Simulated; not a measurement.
# Sb_N (0) in a 72-atom cell of AlN (P6_3mc), part 2 of 2

Aim: the structure, spin and electronic states of Sb_N in AlN (P6_3mc) with charge 0. The model is a cell of 72 host atoms with 1 N taken out and 1 Sb put in.

Plane-wave PAW DFT, r2SCAN; relaxation and single points of a defect supercell.

So far: The starting structure; Geometry, r2SCAN.

### 3. Single point

Level of this step: plane-wave PAW DFT, r2SCAN; single point of a neutral defect supercell on the structure relaxed with r2SCAN; PAW set soft_1.

Defect states can disperse in a cell of this size, so the energy is taken again at a 2×2×2 shifted mesh, on the relaxed structure. This run also reports how far each state near the gap is spread.

The sampling is now a 2×2×2 shifted mesh.

The input, q0.point/input.yaml:

```yaml
crystal:
  checkpoint: "../q0.relax.run"
  host: checkpoint
basis:
  ecutwfc: 500
  xc_grid: 2
hamiltonian:
  xc: r2scan
  pseudopotentials: { kind: paw, paw: { folder: soft_1 } }
kpoints:
  mp_grid: { grid: [2, 2, 2], shift: [0.5, 0.5, 0.5] }
scf:
  occupations: { method: fermi_dirac, width: 0.01 }
  max_iter: 60
output:
  forces: true
  eigenvalues: true
  charged_corrections:
    epsilon: [4.49, 4.49, 4.72]
    static_epsilon: [8.15, 8.15, 9.65]
    defect_position: [0.555556, 0.444444, 0.440398]
  eigenstates: { localisation: true }
  populations: true
  band_densities: [{ bands: [v1, v1] }, { bands: [c1, c1] }]
  write_density: true
  write_potential: true
  volumetric_format: npy
checkpoint:
  read: "../q0.relax.run"
  write: "../q0.point.run"
  compress: false
  write_wavefunctions: false
  write_every: 100000
```

Launch:

```
$ dft run input.yaml --threads 4 --pin off --max-ram 7536MiB --backend cpu --events-out ev --progress --plain --runs-dir out
```

Numbers of over 12 decimals in the logs are rounded to 6 here.

What it wrote:

```text
[...]
crystal.checkpoint: the structure is that of <dir>, a `relax` run, at its step 8: its result, under r2scan at a charge of 0 e; 72 atoms read, 0 with a starting moment; crystal.structure_sha256 for this input is
[...]
Crystal: 72 atoms, lattice volume = 748.907 Å³
Basis set: ecut = 500 eV, 18913 PW (Γ), exchange–correlation on 144×144×150 points (8 copies of the dense FFT grid, shifted against one another)
Bands: 221, of which v1, the nominal top of the filled ones, is band 149 counted from 1 (148 counted from 0)
Symmetry: 1 space group operations
[...]
k-points: 4 of 8 (time reversal used)
[...]
SCF iter   6: F=-39529.803665 eV  HF=-39529.803665 eV  |F-HF|=1.39e-8  |Δ(HF+E_count)|=   3.37e-7  Δρ=3.12e-6  dr2=5.31e-8  dr2_τ=5.26e-9  ethr=3.36e-11  ⟨swp⟩=11.5  Hψ=6791  notcnv=0
SCF 1 converged in 6 iterations: F = -39529.803665 eV  dr2 = 5.31e-8
[...]
SCF converged after 6 iterations
Free energy (F): -39529.803665 eV
[...]
Internal energy: -39529.803665 eV  (E = F + TS)
E sigma→0 (E₀):  -39529.803665 eV
Fermi energy:    10.847172 eV
[...]
--- Forces (eV/Å), atoms counted from 1 ---
  atom   1  Al     0.02087628    -0.02812897    -0.03952741
  atom   2  Al    -0.04410534     0.02526426    -0.01782688
  [... 23 atoms left out ...]
  atom  26  Al    -0.02484058     0.03324883    -0.02349734
  atom  27  N      0.03960408    -0.01839555     0.02239975
  [... 5 atoms left out ...]
  atom  33  Al     0.02832540    -0.01624592     0.00156054
  atom  34  Al    -0.01460719     0.00770003    -0.03671240
  atom  35  Sb     0.01467480    -0.00435866     0.01795858
  [... 1 atom left out ...]
  atom  37  Al     0.03539614    -0.01907924    -0.01211518
  [... 5 atoms left out ...]
  atom  43  N      0.02710147    -0.03732901     0.03180170
  [... 14 atoms left out ...]
  atom  58  Al    -0.04207387     0.00278555    -0.02363519
  atom  59  N      0.03568502    -0.02609473     0.02833350
  [... 7 atoms left out ...]
  atom  67  N      0.11221189    -0.00838769     0.06162419
  [... 5 atoms left out ...]
  max |Σ_I F_I| component: 1.13e-2 eV/Å
--- Band table (eV) ---
[...]
[... further k-points left out ...]
--- Löwdin populations: 72 sites ---
  site symbol       q [e]
     0     Al      1.8516
     1     Al      1.8425
  [... 23 atoms left out ...]
    25     Al      2.0762
    26      N      6.0728
  [... 5 atoms left out ...]
    32     Al      2.0351
    33     Al      2.0774
    34     Sb     15.2493
  [... 1 atom left out ...]
    36     Al      1.8586
  [... 5 atoms left out ...]
    42      N      6.0727
  [... 14 atoms left out ...]
    57     Al      2.0762
    58      N      6.0728
  [... 7 atoms left out ...]
    66      N      6.0729
  [... 5 atoms left out ...]
  spilling = 0.008334 (of n_electrons = 298.000000)
--- Band densities, each state counted as filled ---
  window                                       electrons  max residual (eV)  cut levels
  bands: [v1, v1]                               2.000000             2.9e-9           0
  bands: [c1, c1]                               2.000000             8.2e-5           0
```

Wall time 78 s (4 threads of Arm Neoverse V2, shared host); peak memory 4 GiB; 5 min of CPU time.

Under r2SCAN at a 2×2×2 shifted mesh the largest force component on this structure is 0.11 eV/Å, so it isn't at rest in these settings.

States next to the filling edge at the first k-point, on the run's own zero (eigenstates.tsv). The participation number counts the atoms that a state is spread over, of 72; bands count from 0.

```csv
spin,band,energy (eV),occupation,participation,largest share on,share
both,143,6.823,2.00,34.4,N44,0.07
both,144,6.888,2.00,36.3,N36,0.06
both,145,6.967,2.00,39.8,N51,0.05
both,146,8.665,2.00,6.3,Sb35,0.36
both,147,8.716,2.00,7.3,Sb35,0.33
both,148,8.902,2.00,6.2,Sb35,0.35
both,149,12.769,0.00,33.1,Al26,0.07
both,150,13.038,0.00,39.7,Al34,0.08
both,151,13.144,0.00,36.5,Al26,0.08
both,152,13.270,0.00,58.1,Al34,0.05
both,153,13.361,0.00,65.9,Al22,0.02
```

Under r2SCAN at the first k-point of a 2×2×2 shifted mesh, the highest filled state is spread over 6 of 72 atoms, and the lowest empty one, 3.87 eV above it, is spread over 33 of 72 atoms.

Valence electrons by atom (Löwdin), nearest atoms first, with the excess over far atoms of the same element, which can also hold differences between inequivalent host sites (the log counts sites from 0):

```csv
atom,distance from the centre (Å),electrons,excess
Sb35,0.15,15.249,-
Al58,2.27,2.076,0.212
Al34,2.27,2.077,0.213
Al26,2.28,2.076,0.212
Al33,2.55,2.035,0.171
Al37,3.03,1.859,-0.006
N67,3.17,6.073,0.001
N59,3.17,6.073,0.001
```

Smooth density of the highest filled band in the ac plane at fractional y = 0.444, through the centre, with atoms of Al and N and Sb within 0.45 Å of it.

Ten steps, logarithmic in the rise over the least value, from '0' (0.00 Å⁻³) to '9' (0.12 Å⁻³), each cell a mean:
```
33333343333333333333333333
33333343333333333333333333
33333333333333333333333333
33333333333333333333333333
33333333333333333333333333
33333333333333333333333333
33333333333333333333333333
33333333333333333333333333
33333333333333333333333333
33333333334444334443333333
33333333346665346765333333
54455455357886358886445445
65578798458997778987469787
65578898558999998986479897
44455466447887778886356555
33333333345776047765334333
33333333334555345543333333
33333333333333333333333333
33333333333333333333333333
33333333333333333333333333
33333333333333333333333333
33333333333333333333333333
33333333333333333333333333
33333333333333333333333333
```
Columns run along a (9.3 Å), rows up along c (10.0 Å). Atoms in or near the plane, at fractional coordinates: Al at (0.22, 0.25), N at (0.21, 0.44), Al at (0.22, 0.75), N at (0.22, 0.94), Al at (0.56, 0.18), Sb at (0.56, 0.43), Al at (0.56, 0.74), N at (0.55, 0.94), Al at (0.89, 0.25), N at (0.90, 0.44), Al at (0.89, 0.75), N at (0.89, 0.94).

Smooth density of the lowest empty band in the ac plane at fractional y = 0.444, through the centre, with atoms of Al and N and Sb within 0.45 Å of it.

Ten steps, logarithmic in the rise over the least value, from '0' (0.000 Å⁻³) to '9' (0.051 Å⁻³), each cell a mean:
```
11124553122125664122124553
11125653022048996122125663
12212442123225773233213441
33321111234443224444311112
44443101234565446654310023
43443100123555446643210024
31233110001344344420000123
11122221011123333211002222
12111332101012332222113321
12211222100011221122122221
12211011100011110012111100
22234664210011110011235653
21246897410000111001368985
10025676310000110000257754
00002332100001110000023321
11112211110111110000112221
11122222210012221001222222
10111001210012221111221111
00001001110000001111111111
00011111000011011000011111
11122111000234444200001222
23222111112345655421111112
33321001123444444432210001
22211221223321221233212211
```
Columns run along a (9.3 Å), rows up along c (10.0 Å). Atoms in or near the plane, at fractional coordinates: Al at (0.22, 0.25), N at (0.21, 0.44), Al at (0.22, 0.75), N at (0.22, 0.94), Al at (0.56, 0.18), Sb at (0.56, 0.43), Al at (0.56, 0.74), N at (0.55, 0.94), Al at (0.89, 0.25), N at (0.90, 0.44), Al at (0.89, 0.75), N at (0.89, 0.94).

Valence density in the ac plane at fractional y = 0.444, through the centre, with atoms of Al and N and Sb within 0.45 Å of it. It is the smooth field of the valence electrons, not physical close to the nuclei.

Ten steps, logarithmic in the rise over the least value, from '_' (0 e/Å³) to '@' (14 e/Å³), each cell a mean:
```
::..::--++****++--....::==******++--....::==******==
::....--++****++--....::==******++::....::==**##**==
..__..::==++++==::..__..--==++++--::____..--++**++--
..____..::----::..______..::----::..____..::------::
....................................................
::::::..______..::::::::..______....::::::..______..
::----::..____..::::--::::______..::::--::::______::
::----::..____..::::::::....____..::::::::....__..::
..::::....____............______............______..
........____________....................____________
..__......::::....__......::::::::....__....::::::..
::....::--====--::....::----====--::::....--======--
::..::--++****++--..::--==##%%%%++--::..::==******==
::..::--**##**++--....--++%%@@@@**--::..::==******==
..__..::==++++==::....::==##%%%%++--......--++++++--
______..::----::..____..::==++==--::..____::------::
................______..::::----::..______..........
::::::....______..........::::::............______..
::----::..____..::::::::....____..::::::::..______::
::----::..____..::::--::::______..::::--::::..__..::
..::::....____....::::::....____..::::::::..______..
........________..........................__________
..__......::..............::::::..............::....
......::--====--::......::==++==--::......--======--
```
Columns run along a (9.3 Å), rows up along c (10.0 Å). Atoms in or near the plane, at fractional coordinates: Al at (0.22, 0.25), N at (0.21, 0.44), Al at (0.22, 0.75), N at (0.22, 0.94), Al at (0.56, 0.18), Sb at (0.56, 0.43), Al at (0.56, 0.74), N at (0.55, 0.94), Al at (0.89, 0.25), N at (0.90, 0.44), Al at (0.89, 0.75), N at (0.89, 0.94).

From the caveats of place-levels on the r2SCAN run of this state at a 2×2×2 shifted mesh, each cut to its opening words:

- charge 0: the far atoms show a dipole or second moment of the defect's charge, for which the correction takes or leaves out 0.051 eV: further moments aren't read, and [...]
- charge 0: its displacements don't fall off away from the defect: farther atoms stand 0.042 Å off the host's places

### 4. What came out

```
charge                                                                 : 0
total moment                                                           : none, the run has no spin polarisation
energy gained in the first finished relaxation of this state as set up : 15.69 eV, from the randomly displaced start
largest displacement from the ideal sites                              : 0.65 Å
neighbours of Sb35                                                     : Al 2.33, Al 2.33, Al 2.33, Al 2.40, N 3.13, N 3.13, N 3.13, Al 3.18, N 3.18, N 3.18, N 3.18, N 3.18, N 3.19, N 3.19 Å
move of Sb35 off its site                                              : 0.16 Å
highest filled state at the first k-point                              : spread over 6 of 72 atoms
lowest empty state at the first k-point                                : 3.87 eV above it, spread over 33 of 72 atoms
```

What this shows: At charge 0 the cell relaxes by 15.69 eV from its start (a figure that depends in part on that start) in its first finished relaxation; after the last one (r2SCAN) atoms stand up to 0.65 Å from the ideal sites; at the first k-point the highest filled state is spread over 6 of 72 atoms and the lowest empty one lies 3.87 eV above it. place-levels (r2SCAN) holds charge 0 at 0 μB, and puts (+1/0) at 1.49 eV and (0/−1) at 4.70 eV above the valence top, with a gap of 4.88 eV. The energy fell by 15.688 eV from the randomly displaced start; against the sites as typed, Al33 ends farthest off, by 0.65 Å, once the mean shift is taken out. Keep in mind: r2SCAN makes the gap too small and tends to spread out bound carriers; spin–orbit coupling, which can matter with heavy atoms, is left out; force components of up to 0.11 eV/Å remain in a run at the final settings.

[Logs are printed without paths, hosts, clocks, repeated set-up lines and the standing remarks that a program may print on its own settings, such as how far it seeks lower states.]

[Hosts, paths, dates, database ids (printed as entryN), source tags and the programs' standing remarks are cut or masked in the printed files.]

[A defect's name tells the site on which it was built; relaxed atoms can leave that site.]

[For some hosts the program warned that the k-mesh of the response run may be too coarse for force constants and the static dielectric constant; such warnings are not shown here.]
